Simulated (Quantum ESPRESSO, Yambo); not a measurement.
# MoS2 (P6_3/mmc): Bethe-Salpeter spectra with Yambo, part 2 of 4

Wanted: excitons and ε₂ of MoS2 (P6_3/mmc), with cost.

Quantum ESPRESSO 7.5 and Yambo 5.3.0; PBE and many-body steps on it, plane waves. Known limits of the many-body steps: not at the basis limit; no spin-orbit coupling in some runs; coarse k mesh; bindings not settled in the k mesh.

So far. Step 4 (Screening and self-energy, 3×3×1 mesh, 112 bands …): The gap on the mesh goes from 1.05 eV to 1.74 eV, a correction of +0.69 eV. Step 5 (Empty states on the mesh, 3×3×1 mesh, 102 bands): On this mesh the gap is 1.045 eV.

The database entry behind the starting cell differs from later determinations by our own check (about 0.3 % long), so it need not match the best structure at ambient conditions.

## 7. Excitons

Light makes an electron and a hole together. The Bethe-Salpeter equation adds their screened attraction and their exchange, in a window of bands around the gap.

This step: Bethe-Salpeter equation on PBE with a scissors shift with spin-orbit coupling, plane waves, norm-conserving pseudopotentials.

bse3.in

```
optics
bss
bse
em1s
dipoles
rim_cut
RandQpts= 1000000
RandGvec= 1 RL
Chimod= "HARTREE"
BSKmod= "SEX"
BSEmod= "resonant"
BSSmod= "d"
BSENGexx= 20 Ry
BSENGBlk= 4 Ry
% BSEQptR
 1 | 1 |
%
% BSEBands
 47 | 60 |
%
% BEnRange
 0 | 4 | eV
%
% BDmRange
 0.1 | 0.1 | eV
%
BEnSteps= 81
% BLongDir
 1 | 0 | 0 |
%
% BndsRnXs
 17 | 102 |
%
NGsBlkXs= 4 Ry
% LongDrXs
 1 | 1 | 1 |
%
% KfnQP_E
 0.65 | 1.0 | 1.0 |
%
WRbsWF
FFTGvecs= 32 Ry
```

On the command line:

```bash
$ OMP_NUM_THREADS=4 mpirun -n 4 yambo -F bse3.in -J bse3 -C bse3 > bse3.log
```

What it wrote:

```text
 Yambo, version 5.3.0

 [02] CORE Variables Setup
 =========================

  [... cell, symmetries and grids as in the set-up ...]

  [02.05] Energies & Occupations
  ==============================

  [X] === General ===
  [X] Electronic Temperature                        :  0.000000  0.000000 [eV K]
  [X] Bosonic    Temperature                        :  0.000000  0.000000 [eV K]
  [X] Finite Temperature mode                       : no
  [X] El. density                                   :  0.48515E+24 [cm-3]
  [X] Fermi Level                                   :  11.00051 [eV]

  [X] === Gaps and Widths ===
  [X] Conduction Band Min                           :  1.044832 [eV]
  [X] Valence Band Max                              :  0.000000 [eV]
  [X] Filled Bands                                  :   52
  [X] Empty Bands                                   :   53  102
  [X] Direct Gap                                    :  1.621706 [eV]
  [X] Direct Gap localized at k                     :  3
  [X] Indirect Gap                                  :  1.044832 [eV]
  [X] Indirect Gap between kpts                     :  1  3
  [X] Last valence band width                       :  1.539137 [eV]
  [X] 1st conduction band width                     :  1.008525 [eV]

 [03] Transferred momenta grid and indexing
 ==========================================

 [BZ sampling] Q-grid is User defined and/or read from the database

 IBZ Q-points                                      :  3
 BZ  Q-points                                      :   9

 K/Q-points units:
 rlu = crystal or reduced units; cc = cartesian coordinates; iku = interal k-units

 Q [1]          [rlu]:  0.000000  0.000000  0.000000
 Q [2]          [rlu]: -0.79644E-17  0.33333       0.0000
 Q [3]          [rlu]:  0.333333  0.333333  0.000000

  [03.01] X + BSE indexes
  =======================

   [03.01.01] Sigma indexes
   ========================

 [04] Coloumb potential Random Integration (RIM)
 ===============================================

  [04.01] RIM initialization
  ==========================

  * Diagonal components only detected *

  8 x (sBL volume)        :  0.304834 [a.u.]
  sBZ random points       :  1000000
  Points outside the sBZ  :   7993074
  RL volume               :  0.342938 [a.u.]
  Integrated volume       :  0.343236 [a.u.]

  [04.02] RIM integrals
  =====================

  Gamma point sphere radius             :  0.122078 [a.u.]
  Points outside the sphere             :   799724
  [Int_sBZ(q=0) 1/q^2]*(Vol_sBZ)^(-1/3) =:  7.615907
                                 should be <:  7.795600

  Summary of Coulomb integrals for non-metallic bands |Q|[au] RIM/Bare

  Q [1] 0.100000E-4 0.976949 * Q [2] 0.403838 1.108297
  Q [3] 0.699467 1.036392

 [05] External/Internal QP corrections
 =====================================

 [QP_apply] Action to be applied: USER defined scissor

  [05.01]  QP corrections report
  ==============================

  [K+QP] === General ===
  [K+QP] Electronic Temperature                     :  0.000000  0.000000 [eV K]
  [K+QP] Bosonic    Temperature                     :  0.000000  0.000000 [eV K]
  [K+QP] Finite Temperature mode                    : no
  [K+QP] El. density                                :  0.48515E+24 [cm-3]
  [K+QP] Fermi Level                                :  0.000000 [eV]

  [K+QP] === Gaps and Widths ===
  [K+QP] Conduction Band Min                        :  1.694832 [eV]
  [K+QP] Valence Band Max                           :  0.000000 [eV]
  [K+QP] Filled Bands                               :   52
  [K+QP] Empty Bands                                :   53  102
  [K+QP] Direct Gap                                 :  2.271706 [eV]
  [K+QP] Direct Gap localized at k                  :  3
  [K+QP] Indirect Gap                               :  1.694832 [eV]
  [K+QP] Indirect Gap between kpts                  :  1  3
  [K+QP] Last valence band width                    :  1.539137 [eV]
[...]

 [11] Game Over & Game summary
```

Numbers from this step:

| Quantity | Value |
| --- | --- |
| transitions in the window | 432 |
| direct gap of the transition levels | 2.272 eV |
| lowest state | 1.679 eV |
| first strong exciton (over a fiftieth of the strongest listed) | 1.716 eV |
| binding of the lowest state below the direct gap | 0.5924 eV |
| Coulomb term of one mesh cell | 0.2867 eV |

The lowest state lies at 1.679 eV, 0.592 eV under the direct gap.

Lines within 3 meV are set at the lowest of them, and the highest group, which the list may cut short, is left out. Lines of the exciton spectrum (strongest = 100):

```
position (eV)  lines merged  strength, relative
        1.679             4                 0.0
        1.716             2                  22
        1.722             2                 8.5
        1.818             4                 0.0
        1.911             2                  32
        1.917             2                 100
```

The ε₂ has structure finer than the step of the table below, so its rows give means over 0.2 eV, whole bins alone (the curve runs from 0 to 4 eV). Peaks (eV: height): BSE 1.90: 55.4, 3.35: 30.6; no electron-hole interaction 2.30: 44.5, 3.85: 36.3.

Field along x; broadening 0.1 eV; transition window only. Limits: finite bands, cutoff and mesh; coarse k mesh. The ε₂ by photon energy; means over each step:

```
photon energy (eV)    BSE  no electron-hole interaction
               0.2  0.301                         0.199
               0.4  0.379                         0.238
               0.6  0.494                         0.289
               0.8  0.677                         0.361
               1.0  0.998                         0.465
               1.2   1.65                         0.626
               1.4   3.42                         0.896
               1.6   11.6                          1.41
               1.8   34.3                          2.62
               2.0   34.6                          6.90
               2.2   7.97                          30.3
               2.4   4.61                          36.5
               2.6   2.86                          20.5
               2.8   2.51                          5.85
               3.0   4.22                          2.89
               3.2   15.0                          2.43
               3.4   29.6                          3.36
               3.6   19.5                          8.52
               3.8   12.0                          28.5
```

## 8. Empty states on the mesh, 6×6×2 mesh, 102 bands

This step: Quantum ESPRESSO 7.5; DFT, PBE with spin-orbit coupling, plane waves, norm-conserving pseudopotentials.

pw.in

```
&control
  calculation = 'nscf'
  prefix = 'x'
  outdir = 'o'
  pseudo_dir = 'pseudo'
/
&system
  ibrav = 0
  nat = 6
  ntyp = 2
  ecutwfc = 72.0
  nbnd = 102
  force_symmorphic = .true.
  noncolin = .true.
  lspinorb = .true.
/
&electrons
  conv_thr = 1e-9
  electron_maxstep = 80
  diago_full_acc = .true.
  diago_thr_init = 5e-6
/
ATOMIC_SPECIES
  Mo 95.95 Mo.upf
  S 32.06 S.upf
CELL_PARAMETERS angstrom
  3.1690000000 -0.0000000000 0.0000000000
  -1.5845000000 2.7444345046 0.0000000000
  0.0000000000 0.0000000000 12.3240000000
ATOMIC_POSITIONS crystal
  Mo 0.3333333333 0.6666666667 0.2500000000
  Mo 0.6666666667 0.3333333333 0.7500000000
  S 0.3333333333 0.6666666667 0.6230000000
  S 0.6666666667 0.3333333333 0.1230000000
  S 0.3333333333 0.6666666667 0.8770000000
  S 0.6666666667 0.3333333333 0.3770000000
K_POINTS automatic
  6 6 2 0 0 0
```

On the command line:

```bash
$ OMP_NUM_THREADS=1 mpirun -n 16 pw.x -nk 4 -in pw.in > pw.out
```

What it wrote:

```text
[banner, memory and clock lines left out]
Program PWSCF v.7.5 starts

     Atomic positions and unit cell read from directory:
     o/x.save/

     Message from routine setup:
     using ibrav=0 with symmetry is DISCOURAGED, use correct ibrav instead

     bravais-lattice index     =            0
     lattice parameter (alat)  =       5.9885  a.u.
     unit-cell volume          =     723.3082 (a.u.)^3
     number of atoms/cell      =            6
     number of atomic types    =            2
     number of electrons       =        52.00
[...]
k = 0.0000 0.0000-0.1286 (  7394 PWs)   bands (ev):

[...]
23.2520  23.2520  23.2521  23.2521  26.1978  26.1980

          k = 0.0000 0.1925 0.0000 (  7442 PWs)   bands (ev):

[...]
20.7011  20.7011  21.0194  21.0194  21.5920  21.5920  22.0146  22.0147
    22.0905  22.0905  22.2174  22.2174  22.4945  22.4945  22.7920  22.7920
    23.5238  23.5239  23.7981  23.7981  24.5158  24.5158

          k = 0.0000 0.1925-0.1286 (  7432 PWs)   bands (ev):

     [... further k-points ...]

     highest occupied, lowest unoccupied level (ev):    11.0005   11.8836

     XML data file, pseudopotentials, collected wavefunctions
```

It took 20 s on 16 MPI ranks; peak memory 1.4 GiB; 5.3 min of CPU time.

Numbers from this step:

- gap: 0.8831 eV
- k of the valence top: 0, 0, 0
- k of the conduction bottom: 0.1667, 0.1667, 0
- least direct gap: 1.622 eV
- k points computed: 14
- lowest point of the top converged band, above the valence top: 12.88 eV

On this mesh the gap is 0.883 eV.

## 9. Conversion and set-up

This step: Yambo 5.3.0; conversion and set-up on PBE with spin-orbit coupling, plane waves, norm-conserving pseudopotentials.

On the command line:

```bash
$ (cd o/x.save; p2y > p2y.log; mv SAVE ../..); yambo > setup.log
```

What it wrote:

```text
 Yambo, version 5.3.0

 [02] CORE Variables Setup
 =========================

  [02.01] Unit cells
  ==================

  Cell kind             :  HCP
  Atoms in the cell     :  Mo  S
  number of Mo atoms    :  2
  number of S  atoms    :   4

  List of atomic masses
  Mass of Mo    :  95.95000
  Mass of S     :  32.06000

  List of atomic coordinates    : [cc]
  Mo1       : -0.29943E-09   3.4575       5.8222      order 1
  Mo2       :   2.99427   1.72874  17.46674  order 2
  S1       : -0.29943E-09   3.4575       14.509      order 3
[...]
Q [ 1]         [rlu]:  0.000000  0.000000  0.000000
 Q [ 2]         [rlu]:  0.000000  0.000000 -0.500000
 Q [ 3]         [rlu]: -0.39822E-17  0.16667       0.0000
[...]
Q [ 8]         [rlu]:  0.11947E-16 -0.50000     -0.50000
 Q [ 9]         [rlu]:  0.166667  0.166667  0.000000
 Q [10]         [rlu]:  0.166667  0.166667 -0.500000
 Q [11]         [rlu]:  0.166667  0.333333  0.000000
 Q [12]         [rlu]:  0.166667  0.333333 -0.500000
 Q [13]         [rlu]:  0.333333  0.333333  0.000000
 Q [14]         [rlu]:  0.333333  0.333333 -0.500000

  [03.01] X indexes
  =================

   [03.01.01] Sigma indexes
   ========================

 [06] Game Over & Game summary
```

(Part 2 of 4 ends here.)

[Paths, hosts, dates, memory and timing lines, banners, echoed tables and standing remarks are left out of the program output.]

[Logs are printed without paths, hosts, clocks, repeated set-up lines and the standing remarks that a program may print on its own settings, such as how far it seeks lower states.]

[Runs of the session that timed out or met a known fault of the program may be left out.]

[Hosts, paths, dates, database ids (printed as entryN), source tags and the programs' standing remarks are cut or masked in the printed files.]
